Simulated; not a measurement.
# BAs (F-43m): modes against uniaxial strain along [001], part 3 of 3

Wanted: the shifts of the zone-centre modes of BAs (F-43m) with strain.

DFT PBE, scalar-relativistic, plane waves, PAW; PAW set soft_1.

So far, highest optical mode at the zone centre (no LO-TO term) (cm⁻¹): step 4 (modes at rest) 677; step 6 (strain 4 %) 660.

### Step 7. A member of the series: uniaxial strain of -4 % along [001] (continued)

Step by step:

```tsv
step	energy less that of the first step (eV)	largest force component (eV/Å)	pressure (GPa)	volume (Å³)
1	0.0000	0.0000	3.88	27.04
2	-0.0003	0.0000	3.33	27.14
3	-0.0003	0.0000	3.18	27.17
4*	-0.0003	0.0000	3.18	27.17
```

Relaxation steps marked * repeat the geometry before them on a plane-wave basis chosen anew for their cell, so energy and pressure can jump there.

The run keeps the 8 symmetry operations that it works with, so distortions that break them were not tested.

```tsv
conventional cell, symmetrised	before	after	change
a (Å)	3.422	3.431	+0.2 %
b (Å)	3.422	3.431	+0.2 %
c (Å)	4.617	4.617	+0.0 %
volume (Å³/atom)	13.52	13.58	+0.5 %
```

Final coordinates:

```cif
data_structure
_symmetry_space_group_name_H-M 'P 1'
_symmetry_Int_Tables_number 1
_cell_length_a 3.3487
_cell_length_b 3.3487
_cell_length_c 3.4307
_cell_angle_alpha 59.187
_cell_angle_beta 59.187
_cell_angle_gamma 61.626
_cell_volume 27.17
loop_
_atom_site_label
_atom_site_type_symbol
_atom_site_fract_x
_atom_site_fract_y
_atom_site_fract_z
_atom_site_occupancy
B1 B 0.00000 0.00000 0.00000 1
As2 As 0.75000 0.75000 0.75000 1
```

Numbers from this step:

```yaml
pressure: 3.179 GPa
gap_on_the_k_mesh: 0.4601 eV
volume_per_atom: 13.58 Å³
```

The forces vanish by symmetry.

The cell grew by 0.5 % in volume.

### Step 8. Modes of this member: uniaxial strain of -4 % along [001]

The zone-centre modes follow for uniaxial strain of -4 % along [001], with the response to a field.

input.yaml

```yaml
crystal:
  lattice:
    - [0.0, 2.4258573151, 2.308477451]
    - [2.4258573151, 0.0, 2.308477451]
    - [2.4258573151, 2.4258573151, 0.0]
  atoms:
    - { symbol: B, position: [0.0, 0.0, 0.0] }
    - { symbol: As, position: [0.75, 0.75, 0.75] }
kpoints:
  mp_grid: { grid: [12, 12, 12] }
hamiltonian:
  xc: pbe
  pseudopotentials: { kind: paw, paw: { folder: soft_1 } }
scf:
  occupations: { method: fixed }
output:
  eigenvalues: true
phonons:
  method: dfpt
  dielectric: true
  rigid_motions: translations
```

Launch:

```console
$ dft run input.yaml --threads 4 --pin off --max-ram 10240MiB --backend cpu --events-out ev --progress --plain --runs-dir out
```

Numbers of over 12 decimals in the logs are rounded to 6 here.

The program printed:

```text
[...]
Crystal: 2 atoms, lattice volume = 27.170 Å³
Basis set: ecut = 420 eV, 535 PW (Γ), exchange–correlation on 48×48×48 points (8 copies of the dense FFT grid, shifted against one another)
Bands: 13, of which v1, the nominal top of the filled ones, is band 9 counted from 1 (8 counted from 0)
Symmetry: 8 space group operations
k-points: 868 of 1728 (irreducible under 1 space group operation, time reversal used)
[...]
optical modes at Γ + LO–TO along q̂ = [1.0000, 0.0000, 0.0000]:
      ω (cm⁻¹)  modes    IR ((D/Å)²/amu)
[...]
optical modes at Γ + LO–TO along q̂ = [0.0000, 1.0000, 0.0000]:
      ω (cm⁻¹)  modes    IR ((D/Å)²/amu)
[...]
692.62      1             0.7297
        693.24      1             0.5596
  optical modes at Γ + LO–TO along q̂ = [0.0000, 0.0000, 1.0000]:
      ω (cm⁻¹)  modes    IR ((D/Å)²/amu)
        690.10      2             1.1192
        697.06      1             0.7297
[key lines of the parts left out:]
SCF converged after 9 iterations
Free energy (F): -5012.078109 eV
Fermi energy:    11.053101 eV
```

Run time: 67 s. Hardware: 4 threads of Arm Neoverse V2, shared host; peak memory 1.4 GiB; 4.2 min of CPU time.

Numbers from this step:

- sum-rule residual before enforcement: 4.18e-5 eV/Å²
- miss of the charge sum rule: 3.32e-4 e
- estimated error of the dielectric tensor: 0.02832
- estimated error of the Born charges: 0.01589 e
- highest optical mode at the zone centre (no LO-TO term): 692.6 cm⁻¹
- lowest optical zone-centre mode: 690.1 cm⁻¹
- mean high-frequency dielectric constant: 9.831
- largest Born charge (third of the trace): -0.5013 e
- mean static dielectric constant: 9.933
- top of the zone-centre spectrum with the field: 697.1 cm⁻¹

Without the LO-TO term. Patterns of degenerate modes are one choice out of their space. The modes at Γ (shares of kinetic energy by element, %):

```tsv
mode	frequency (cm⁻¹)	symmetry	B %	As %
1	0.0	acoustic	13	87
2	0.0	acoustic	13	87
3	0.0	acoustic	13	87
4	690.1	E	87	13
5	690.1	E	87	13
6	692.6	B2	87	13
```

Transverse modes. Lines of the infrared spectrum (strongest = 100):

```tsv
position (cm⁻¹)	label	relative intensity
690	E	100
693	B2	65
```

Without the LO-TO term the lowest optical mode is real, 690 cm⁻¹, and the highest lies at 692.6 cm⁻¹.

For the highest optical mode at the zone centre (no LO-TO term), step 4 gave 677 cm⁻¹; this run, with strain -4 %, gives 693 cm⁻¹ (+2 %).

### Step 9. The series together

The members are set side by side, also those not shown above.

Stress is positive in compression; energies are extrapolated to zero smearing, and E0 is that at rest; the axis is the direction of the strain; the edges not held and the atoms are relaxed in each cell. State of the crystal along the series:

```tsv
strain (%)	stress along the axis (GPa)	free strain along [100] (%)	free strain along [010] (%)	E - E0 (meV/atom)	gap on mesh (eV)	ε∞ along the axis	ε∞ across the axis, mean	ε0 along the axis	ε0 across the axis, mean	largest Born charge in size, a third of the trace (e)	top mode with the field, highest of q along x, y and z (cm⁻¹)
-4	9.526	0.8813	0.8813	16.85	0.4601	9.277	10.11	9.397	10.2	0.5013	697.1
-3	7.191	0.639	0.639	9.489	0.6513	9.407	10.03	9.517	10.12	0.4887	693.5
-2	4.819	0.4113	0.4113	4.22	0.8407	9.547	9.962	9.647	10.05	0.4744	689.5
-1	2.42	0.198	0.198	1.058	1.028	9.698	9.905	9.787	9.988	0.4586	685
0	-5.96e-5	0	0	0	1.213	9.859	9.859	9.938	9.938	0.4413	679.9
1	-2.429	-0.1845	-0.1845	1.055	1.132	10.03	9.822	10.1	9.898	0.4226	675.8
2	-4.859	-0.3561	-0.3561	4.202	1.053	10.21	9.795	10.27	9.866	0.4021	671.4
3	-7.282	-0.5143	-0.5143	9.425	0.9772	10.4	9.777	10.45	9.844	0.3806	666.8
4	-9.691	-0.6593	-0.6593	16.7	0.9037	10.6	9.769	10.64	9.831	0.3577	661.9
```

Without the LO-TO term; optical modes are counted from below at rest and tracked from member to member by their patterns, and modes that stay within 0.3 cm⁻¹ of each other stand once; labels, where given, are those at rest; the edges not held and the atoms are relaxed in each cell. Optical modes along the series:

```tsv
strain (%)	optical mode 1 T2, singlet (cm⁻¹)	optical mode 2 T2, doublet (cm⁻¹)
-4	692.6	690.1
-3	689.5	687.4
-2	685.9	684.3
-1	681.8	680.9
0	677.2	677.2
1	672.1	673.2
2	666.5	669
3	660.5	664.5
4	653.9	659.8
```

Value and slope at zero strain of a cubic (a lower polynomial where under five rows exist) through the rows within 2 % of rest. Slopes at rest:

```tsv
mode	frequency (cm⁻¹)	shift per percent of strain (cm⁻¹)	shift per GPa of compressive stress (cm⁻¹)
optical mode 1 T2, singlet	677.2	-4.86	2
optical mode 2 T2, doublet	677.2	-3.86	1.59
```

### Step 10. Outcome

| Property | Result |
| --- | --- |
| members | 9 |
| highest optical mode at the zone centre (no LO-TO term), at rest | 677.2 cm⁻¹ |
| Young’s modulus along [001] | 243 GPa |
| optical mode 1 T2, singlet, shift per percent | -4.86 cm⁻¹ |
| optical mode 2 T2, doublet, shift per percent | -3.86 cm⁻¹ |

The stress changes by 2.43 GPa for each percent, a Young’s modulus of 243 GPa along [001]. For each percent the free edge responds with -0.19 %. The strain lowers the symmetry: the level at 677.2 cm⁻¹ splits, into 692.6 and 690.1 cm⁻¹ at -4 %. The fastest shift in the table of slopes is -4.9 cm⁻¹ for each percent (optical mode 1 T2, singlet), or 2.0 cm⁻¹ for each GPa of compressive stress. For small strain, the measured shift of a line that Raman or infrared light can see, divided by its slope, estimates the stress, if the state of stress is of this kind. For infrared-active modes these slopes hold for the transverse lines; longitudinal ones carry the field and shift otherwise. These are harmonic frequencies at zero temperature: anharmonic shifts, linewidths and thermal expansion are left out. Only the zone centre was solved, so an instability at another wavevector cannot show here.

[Logs are printed without paths, hosts, clocks, repeated set-up lines and the standing remarks that a program may print on its own settings, such as how far it seeks lower states.]

[Hosts, paths, dates, database ids (printed as entryN), source tags and the programs' standing remarks are cut or masked in the printed files.]
